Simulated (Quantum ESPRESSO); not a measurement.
# Near-edge structure at the C K edge of Y2C (R-3m)

Aim: the near-edge shape at the C K edge of Y2C (R-3m), and what the core hole does to it.

Calculated with Quantum ESPRESSO 7.5; X-ray absorption near-edge structure, plane-wave PAW LDA, one-electron final states by a Lanczos continued fraction.

**1. Set-up**

Symmetry: R-3m, No. 166, trigonal system. Conventional cell: a = 3.625 Å, b = 3.625 Å, c = 17.964 Å, α = 90.00°, β = 90.00°, γ = 120.00°. Y has 3 C at 2.49 Å nearest. Nearest to C lie 6 Y at 2.49 Å. Farther neighbours are not listed.

**2. The field without a hole**

The ground state comes first: it tells whether the system has a gap, which decides how the excited electron is treated.

Input file scf.in:

```
&control
   calculation='scf', prefix='x', pseudo_dir='../pp', outdir='tmp', tprnfor=.true.
/
&system
   ibrav=0, nat=3, ntyp=2, nbnd=17
   ecutwfc=43, ecutrho=400
   occupations='smearing', smearing='mv', degauss=0.015
/
&electrons
   conv_thr=3.0e-08, electron_maxstep=120
   mixing_beta=0.5
/
ATOMIC_SPECIES
Y 1.0 Y.lda-spn-kjpaw.UPF
C3 1.0 C.lda-n-kjpaw.UPF
CELL_PARAMETERS angstrom
  1.81241500 1.04639829 5.98800000
  -1.81241500 1.04639829 5.98800000
  0.00000000 -2.09279658 5.98800000
ATOMIC_POSITIONS crystal
Y    0.74207000 0.74207000 0.74207000
Y    0.25793000 0.25793000 0.25793000
C3   0.00000000 0.00000000 0.00000000
K_POINTS automatic
9 9 9 0 0 0
```

Input file Y.lda-spn-kjpaw.ld1.in:

```
&input
   title='Y', zed=39., rel=1, iswitch=3, dft='PZ',
   config='[Kr] 5s2 5p0 4d1'
/
&inputp
   file_pseudopw='Y.lda-spn-kjpaw.UPF', author='',
   lpaw=.true.,
   pseudotype=3,
   lloc=-1,
   rcloc=1.6,
   which_augfun='PSQ',
   rmatch_augfun_nc=.true.,
   nlcc=.true.,
   new_core_ps=.true.,
   rcore=1.2,
   tm=.true.,
   lgipaw_reconstruction=.true., use_paw_as_gipaw=.true.
/
6
4S  1  0  2.00  0.00  1.20  1.40  0.0
5S  2  0  2.00  0.00  1.20  1.40  0.0
4P  2  1  6.00  0.00  1.30  1.60  0.0
5P  3  1  0.00  0.00  1.30  1.60  0.0
4D  3  2  1.00  0.00  1.20  1.80  0.0
4D  3  2  0.00  0.50  1.20  1.80  0.0
```

Input file C.lda-n-kjpaw.ld1.in:

```
&input
   title='C', zed=6., rel=1, iswitch=3, dft='PZ',
   config='[He] 2s2 2p2'
/
&inputp
   file_pseudopw='C.lda-n-kjpaw.UPF', author='',
   lpaw=.true.,
   pseudotype=3,
   lloc=-1,
   rcloc=0.9,
   which_augfun='PSQ',
   rmatch_augfun_nc=.true.,
   nlcc=.true.,
   new_core_ps=.true.,
   rcore=0.7,
   tm=.true.,
   lgipaw_reconstruction=.true., use_paw_as_gipaw=.true.
/
4
2S  1  0  2.00  0.00  1.00  1.20  0.0
2S  1  0  0.00  3.00  1.00  1.20  0.0
2P  2  1  2.00  0.00  0.90  1.40  0.0
2P  2  1  0.00  0.05  0.90  1.40  0.0
```

The run is started by

```console
OMP_NUM_THREADS=1 mpirun --oversubscribe --bind-to none -np 4 pw.x -nk 4 -in scf.in > scf.out
```

What it wrote:

```text
     [... banner and references ...]
using ibrav=0 with symmetry is DISCOURAGED, use correct ibrav instead

     G-vector sticks info
     --------------------

     Using Slab Decomposition

     bravais-lattice index     =            0
     lattice parameter (alat)  =      11.9869  a.u.
     unit-cell volume          =     459.8162 (a.u.)^3
     number of atoms/cell      =            3
     number of atomic types    =            2
     number of electrons       =        26.00
     number of Kohn-Sham states=           17
     kinetic-energy cutoff     =      43.0000  Ry
     charge density cutoff     =     400.0000  Ry
     scf convergence threshold =      3.0E-08
     mixing beta               =       0.5000
     number of iterations used =            8  plain     mixing
     Exchange-correlation= SLA  PZ   NOGX NOGC
                           (   1   1   0   0   0   0   0)

     celldm(1)=  11.986874  celldm(2)=   0.000000  celldm(3)=   0.000000
     celldm(4)=   0.000000  celldm(5)=   0.000000  celldm(6)=   0.000000

     crystal axes: (cart. coord. in units of alat)
               a(1) = (   0.285727   0.164964   0.944006 )
               a(2) = (  -0.285727   0.164964   0.944006 )
               a(3) = (   0.000000  -0.329929   0.944006 )

     reciprocal axes: (cart. coord. in units 2 pi/alat)
               b(1) = (  1.749925  1.010320  0.353105 )
               b(2) = ( -1.749925  1.010320  0.353105 )
               b(3) = (  0.000000 -2.020639  0.353105 )

     ../pp/Y.lda-spn-kjpaw.UPF
     Pseudo is Projector augmented-wave + core cor, Zval = 11.0
     Shape of augmentation charge: PSQ
     Using radial grid of 1223 points,  6 beta functions with:
                l(1) =   0
                l(2) =   0
                l(3) =   1
                l(4) =   1
                l(5) =   2
                l(6) =   2
     Q(r) pseudized with 0 coefficients

     ../pp/C.lda-n-kjpaw.UPF
     Pseudo is Projector augmented-wave + core cor, Zval =  4.0
     Shape of augmentation charge: PSQ
     Using radial grid of 1073 points,  4 beta functions with:
                l(1) =   0
                l(2) =   0
                l(3) =   1
                l(4) =   1
     Q(r) pseudized with 0 coefficients

     atomic species   valence    mass     pseudopotential
     Y                11.00     1.00000     Y ( 1.00)
     C3                4.00     1.00000     C ( 1.00)

     12 Sym. Ops., with inversion, found

   Cartesian axes

     site n.     atom                  positions (alat units)
         1        Y      tau(   1) = (   0.0000000  -0.0000000   2.1015554  )
         2        Y      tau(   2) = (  -0.0000000   0.0000000   0.7304623  )
         3        C3     tau(   3) = (   0.0000000   0.0000000   0.0000000  )

     number of k points=    85  Marzari-Vanderbilt smearing, width (Ry)=  0.0150
                       cart. coord. in units 2pi/alat
        k(    1) = (   0.0000000   0.0000000   0.0000000), wk =   0.0027435
        k(    2) = (   0.0000000  -0.2245155   0.0392339), wk =   0.0164609
        k(    3) = (   0.0000000  -0.4490310   0.0784678), wk =   0.0164609
        k(    4) = (   0.0000000  -0.6735465   0.1177017), wk =   0.0164609
        k(    5) = (   0.0000000  -0.8980619   0.1569356), wk =   0.0164609
[...]
k(   83) = (   1.3610528   0.7858042  -0.1961695), wk =   0.0164609
        k(   84) = (  -0.0000000  -0.0000000   0.4708069), wk =   0.0054870
        k(   85) = (   0.0000000   1.7961239   0.1569356), wk =   0.0164609

     Dense  grid:    62059 G-vectors     FFT dimensions: (  80,  80,  80)

     Smooth grid:    17465 G-vectors     FFT dimensions: (  54,  54,  54)

     Initial potential from superposition of free atoms

     starting charge      25.9931, renormalised to      26.0000
     Starting wfcs are   30 randomized atomic wfcs
     Checking if some PAW data can be deallocated...

[...]
k =-0.1944 0.3368-0.0000 (  2185 PWs)   bands (ev):

[...]
k =-0.3889-0.2245 0.1569 (  2189 PWs)   bands (ev):

[...]
k =-0.3889 1.1226-0.0785 (  2191 PWs)   bands (ev):

[...]
k =-0.3889 0.6735 0.0000 (  2199 PWs)   bands (ev):

[...]
k =-0.7777 1.3471 0.0000 (  2204 PWs)   bands (ev):

[...]
k = 0.0000-0.2245 0.1569 (  2189 PWs)   bands (ev):

[...]
k = 0.0000-0.4490 0.1962 (  2185 PWs)   bands (ev):

[...]
k = 0.0000-0.6735 0.2354 (  2189 PWs)   bands (ev):

[...]
k =-0.0000 0.8981-0.0392 (  2202 PWs)   bands (ev):

[...]
k =-0.0000 0.6735 0.0000 (  2192 PWs)   bands (ev):

[...]
k =-0.0000 0.4490 0.0392 (  2188 PWs)   bands (ev):

[...]
k =-0.1944 1.2348-0.0392 (  2180 PWs)   bands (ev):

[...]
k =-0.1944 1.0103-0.0000 (  2193 PWs)   bands (ev):

[...]
k =-0.1944 0.7858 0.0392 (  2194 PWs)   bands (ev):

[...]
k = 0.9722 0.5613-0.2746 (  2187 PWs)   bands (ev):

[...]
k = 0.9722 0.3368-0.2354 (  2202 PWs)   bands (ev):

[...]
k = 0.9722 0.1123-0.1962 (  2194 PWs)   bands (ev):

[...]
k = 0.7777 0.4490-0.1962 (  2205 PWs)   bands (ev):

[...]
k = 0.7777 0.2245-0.1569 (  2201 PWs)   bands (ev):

[...]
k = 0.5833 0.3368-0.1177 (  2200 PWs)   bands (ev):

[...]
k = 0.0000-0.4490 0.3139 (  2182 PWs)   bands (ev):

[...]
k =-0.3889-0.2245 0.3923 (  2181 PWs)   bands (ev):

[...]
k =-0.3889 1.1226 0.1569 (  2200 PWs)   bands (ev):

[...]
k = 1.1666 0.6735-0.2354 (  2184 PWs)   bands (ev):

[...]
k = 1.1666 0.4490-0.1962 (  2193 PWs)   bands (ev):

[...]
k = 0.9722 0.5613-0.1569 (  2189 PWs)   bands (ev):

[...]
k = 0.0000-0.0000 0.3531 (  2193 PWs)   bands (ev):

[...]
k = 0.0000-0.2245 0.3923 (  2186 PWs)   bands (ev):

[...]
k = 0.0000 1.5716 0.0785 (  2178 PWs)   bands (ev):

[...]
k = 0.0000 1.3471 0.1177 (  2188 PWs)   bands (ev):

[...]
k =-0.1944-0.1123 0.4316 (  2177 PWs)   bands (ev):

[...]
k =-0.1944 1.6839 0.1177 (  2173 PWs)   bands (ev):

[...]
k =-0.1944 1.4594 0.1569 (  2175 PWs)   bands (ev):

[...]
k = 1.3611 0.7858-0.1962 (  2181 PWs)   bands (ev):

[...]
12.7155

          k =-0.0000-0.0000 0.4708 (  2175 PWs)   bands (ev):

[...]
0.7503   5.6917   8.4234   8.4234   9.0346  10.6373  11.9080  11.9080
    13.3106

          k = 0.0000 1.7961 0.1569 (  2176 PWs)   bands (ev):

   -32.2434 -32.1963 -12.5260 -12.2417 -12.1469 -12.1439 -12.1073 -12.0814
     0.8350   5.9246   8.1219   8.4591   9.0498  10.6690  11.2751  12.1465
    12.7142

     the Fermi energy is     9.6020 ev

!    total energy              =    -567.69481661 Ry
     total all-electron energy =    -13601.986409 Ry
     estimated scf accuracy    <       0.00000003 Ry
     smearing contrib. (-TS)   =      -0.00047485 Ry
     internal energy E=F+TS    =    -567.69434177 Ry

     The total energy is F=E-TS. E is the sum of the following terms:
     one-electron contribution =     -41.30088893 Ry
     hartree contribution      =      31.50253111 Ry
     xc contribution           =     -40.12661054 Ry
     ewald contribution        =    -125.46871798 Ry
     one-center paw contrib.   =    -392.30065543 Ry

     convergence has been achieved in  13 iterations

     Forces acting on atoms (cartesian axes, Ry/au):

     atom    1 type  1   force =    -0.00000000    0.00000000   -0.02740847
     atom    2 type  1   force =     0.00000000    0.00000000    0.02740847
     atom    3 type  2   force =     0.00000000    0.00000000   -0.00000000

     Total force =     0.038761     Total SCF correction =     0.000513

     XML data file, charge density, pseudopotentials, collected wavefunctions

=------------------------------------------------------------------------------=
   JOB DONE.
=------------------------------------------------------------------------------=
```

It took 39 s on 4 MPI ranks of Intel Xeon Platinum 8488C (Sapphire Rapids), shared host; peak memory 0.15 GiB.

Absorbing atoms carry a label of their own (element plus a letter or digit), as the spectrum program needs them as separate species.

The mesh shows no gap, so the system is treated as a metal and the core electron is put at the Fermi level (neutral cell).

**3. Spectrum without a core hole, C atom 3**

Without a hole the spectrum is the empty density of states of the right symmetry on the absorber, weighted by matrix elements. It needs only the small cell and serves as the baseline.

The absorber has 6 Y at 2.49 Å (octahedral, site symmetry -3m).

Input file xspectra.in:

```
&input_xspectra
   calculation='xanes_dipole', edge='K'
   prefix='x', outdir='tmp', xiabs=2, xe0=9.602
   xonly_plot=.false., x_save_file='xanes.sav'
   xniter=3000, xcheck_conv=20, xerror=0.005
   xcoordcrys=.false., xepsilon(1)=1, xepsilon(2)=0, xepsilon(3)=0
/
&plot
   xnepoint=413, xemin=-10, xemax=45, terminator=.true., cut_occ_states=.true.
   xgamma=0.4
/
&pseudos
   filecore='../C.wfc'
/
&cut_occ
   cut_desmooth=0.1, cut_stepl=0.05, cut_stepu=0.05, cut_ierror=1e-5
/
10 10 10 0 0 0
```

The run is started by

```console
OMP_NUM_THREADS=1 mpirun --oversubscribe --bind-to none -np 4 xspectra.x -nk 4 -in xspectra.in > xspectra.out
```

What it wrote:

```text
     [... banner and references ...]
Reading input_file

     calculation: xanes_dipole

     xepsilon  [cartesian coordinates]:   1.000000   0.000000   0.000000

     xonly_plot: FALSE
        => complete calculation: Lanczos + spectrum plot

     filecore (core-wavefunction file): ../C.wfc

     main plot parameters:
        cut_occ_states: TRUE
        gamma_mode:  constant
        -> using xgamma [eV]:  0.40
        xemin [eV]: -10.00
        xemax [eV]:  45.00
        xnepoint:  413
        xe0 [eV]:   9.602000 (energy zero read in input file)

[...]
Results of STEP 1 successfully written in x_save_file
     x_save_file name:
     ->  xanes.sav
     x_save_file version:  2

     ... End STEP 1 ...

     ... Begin STEP 2 ...

     The spectrum is calculated using the following parameters:
        xe0 [eV]:    9.6020
        the occupied states are elimintate from the spectrum
        xemin [eV]: -10.00
        xemax [eV]:  45.00
        xnepoint:  413
        constant broadening parameter [eV]:    0.400
        Core level energy [eV]:  -284.2
         (from electron binding energy of neutral atoms in X-ray data booklet)

     Cross-section successfully written in xanes.dat

     ... End STEP 2 ...

                                END JOB XSpectra
```

Elapsed: 6.1 min, on 4 MPI ranks; peak memory 0.16 GiB; 24 min of CPU time.

The C K spectrum, C atom 3, no core hole (energy from the energy zero of the input (xe0, at the border of filled and empty states); intensity scaled to a mean of 1 over the first 20 eV; the points at xe0, where the cut of filled states can leave a spike, are interpolated; polarised curves are means over the symmetry-equivalent atoms):

```csv
E (eV),isotropic,ε ⊥ c,ε ∥ c
-2.0,0.04,0.04,0.05
-1.0,0.07,0.07,0.08
0.0,0.22,0.21,0.24
1.0,0.47,0.41,0.61
2.0,0.51,0.38,0.78
3.0,0.77,0.72,0.88
4.0,1.19,1.24,1.10
5.0,1.32,1.18,1.59
6.0,1.60,1.58,1.64
7.0,2.29,2.51,1.84
8.0,1.24,1.06,1.59
9.0,0.82,0.78,0.90
10.0,0.82,0.75,0.97
11.0,1.35,1.36,1.33
12.0,1.27,1.50,0.81
13.0,1.27,1.46,0.87
14.0,1.19,1.11,1.35
15.0,0.58,0.56,0.62
16.0,0.68,0.66,0.71
17.0,0.69,0.70,0.66
18.0,0.74,0.63,0.95
19.0,0.71,0.60,0.94
20.0,0.62,0.51,0.84
21.0,0.48,0.42,0.59
22.0,0.62,0.62,0.61
23.0,0.92,1.08,0.60
24.0,1.18,1.29,0.95
25.0,0.98,1.00,0.94
26.0,0.77,0.69,0.91
27.0,0.59,0.60,0.59
28.0,0.64,0.67,0.58
29.0,0.68,0.68,0.68
30.0,0.92,0.96,0.84
31.0,0.92,0.89,0.96
32.0,0.87,0.81,0.98
```

Main maxima below 24 eV (height): 7.1 eV (2.30), 11.4 eV (1.45), 12.4 eV (1.45), 16.4 eV (0.75), 18.6 eV (0.74) and 23.9 eV (1.19). A K edge sees empty p states on the absorber.

**4. Another broadening**

The final state's lifetime shortens with energy, so measured features broaden above the edge; the saved Lanczos coefficients are redrawn with a width that grows.

Input file xspectra_plot.in:

```
&input_xspectra
   calculation='xanes_dipole', edge='K'
   prefix='x', outdir='tmp', xiabs=2, xe0=9.602
   xonly_plot=.true., x_save_file='xanes.sav'
   xniter=3000, xcheck_conv=20, xerror=0.005
   xcoordcrys=.false., xepsilon(1)=1, xepsilon(2)=0, xepsilon(3)=0
/
&plot
   xnepoint=413, xemin=-10, xemax=45, terminator=.true., cut_occ_states=.true.
   gamma_mode='variable', gamma_energy(1)=4, gamma_energy(2)=25, gamma_value(1)=0.3, gamma_value(2)=2.5
/
&pseudos
   filecore='../C.wfc'
/
&cut_occ
   cut_desmooth=0.1, cut_stepl=0.05, cut_stepu=0.05, cut_ierror=1e-5
/
10 10 10 0 0 0
```

The run is started by

```console
OMP_NUM_THREADS=1 xspectra.x -in xspectra_plot.in > xspectra_plot.out
```

What it wrote:

```text
     [... banner and references ...]
Reading input_file
     -------------------------------------------------------------------------

     calculation: xanes_dipole

     xonly_plot: TRUE
        => only the spectrum plot

     main plot parameters:
        cut_occ_states: TRUE
        gamma_mode:  variable
        -> first, constant up to point ( 4.00, 0.30) [eV]
        -> then, linear up to point (25.00, 2.50) [eV]
        -> finally, constant up to xemax
        xemin [eV]: -10.00
        xemax [eV]:  45.00
        xnepoint:  413
[...]
xemin [eV]: -10.00
        xemax [eV]:  45.00
        xnepoint:  413
        energy-dependent broadening parameter:
         -> first, constant up to point ( 4.00, 0.30) [eV]
         -> then, linear up to point (25.00, 2.50) [eV]
         -> finally, constant up to xemax
        Core level energy [eV]:  -284.2
         (from electron binding energy of neutral atoms in X-ray data booklet)

     Cross-section successfully written in xanes.dat

     -------------------------------------------------------------------------
                                END JOB XSpectra
     -------------------------------------------------------------------------
[key lines of the parts left out:]
Fermi level [eV]:   9.9664
```

Wall time 22 s (1 MPI rank); peak memory 0.11 GiB.

With a Lorentzian half width 0.3 eV up to 4 eV, rising linearly to 2.5 eV at 25 eV, the maxima are 1.3 eV (0.57), 7.0 eV (2.02) and 11.5 eV (1.23).

**5. Supercell without a hole, the energy reference**

The photon energy needs a difference of total energies, so the cell and mesh of the coming hole run are first run without a hole.

Input file scf.in:

```
&control
   calculation='scf', prefix='x', pseudo_dir='../pp', outdir='tmp', tprnfor=.true.
/
&system
   ibrav=0, nat=9, ntyp=2, nbnd=48
   ecutwfc=43, ecutrho=400
   occupations='smearing', smearing='mv', degauss=0.015
/
&electrons
   conv_thr=9.0e-08, electron_maxstep=120
   mixing_beta=0.5
/
ATOMIC_SPECIES
Y 1.0 Y.lda-spn-kjpaw.UPF
C 1.0 C.lda-n-kjpaw.UPF
CELL_PARAMETERS angstrom
  -5.43724500 -3.13919486 0.00000000
  5.43724500 -3.13919486 0.00000000
  1.81241500 1.04639829 5.98800000
ATOMIC_POSITIONS crystal
Y    0.74207000 0.00000000 0.22621000
Y    0.40873667 0.33333333 0.22621000
Y    0.07540333 0.66666667 0.22621000
Y    0.25793000 0.00000000 0.77379000
Y    0.92459667 0.33333333 0.77379000
Y    0.59126333 0.66666667 0.77379000
C    0.00000000 0.00000000 0.00000000
C    0.66666667 0.33333333 0.00000000
C    0.33333333 0.66666667 0.00000000
K_POINTS automatic
5 5 4 0 0 0
```

The run is started by

```console
OMP_NUM_THREADS=1 mpirun --oversubscribe --bind-to none -np 4 pw.x -nk 4 -in scf.in > scf.out
```

What it wrote:

```text
     [... banner and references ...]
[banner, memory and clock lines left out]
Found identity + ( -0.3333  0.3333  0.0000) symmetry
     This is a supercell, fractional translations are disabled
     using ibrav=0 with symmetry is DISCOURAGED, use correct ibrav instead

     G-vector sticks info

     bravais-lattice index     =            0
     lattice parameter (alat)  =      11.8644  a.u.
     unit-cell volume          =    1379.4487 (a.u.)^3
[...]
atom    1 type  1   force =    -0.00005649   -0.00003261   -0.02743661
     atom    2 type  1   force =    -0.00006186   -0.00003342   -0.02743202
     atom    3 type  1   force =    -0.00005987   -0.00003686   -0.02743202
[...]
atom    8 type  2   force =    -0.00000065    0.00000112   -0.00000000
     atom    9 type  2   force =     0.00000065   -0.00000112    0.00000000

     Total force =     0.067198     Total SCF correction =     0.000409

     XML data file, charge density, pseudopotentials, collected wavefunctions
[key lines of the parts left out:]
!    total energy              =   -1703.08500710 Ry
the Fermi energy is     9.6046 ev
convergence has been achieved in  14 iterations
```

Elapsed: 68 s, on 4 MPI ranks; peak memory 0.35 GiB.

Reference energy: -555193.366 eV with the cores included.

(Part 1 of 4 ends here.)

[Banner, clock and machine lines of the logs are left out without a mark of their own.]

[Logs are printed without paths, hosts, clocks, repeated set-up lines and the standing remarks that a program may print on its own settings, such as how far it seeks lower states.]

[Hosts, paths, dates, database ids (printed as entryN), source tags and the programs' standing remarks are cut or masked in the printed files.]

[Lists of maxima count a maximum above −3 eV only where it reaches 4 % of the highest in the window and stands out from its surroundings by 2 % of it (1.5 % where it reaches 55 %); shoulders and weaker maxima are passed over, and of the rest the first, up to two pre-edge ones and the few strongest are named.]
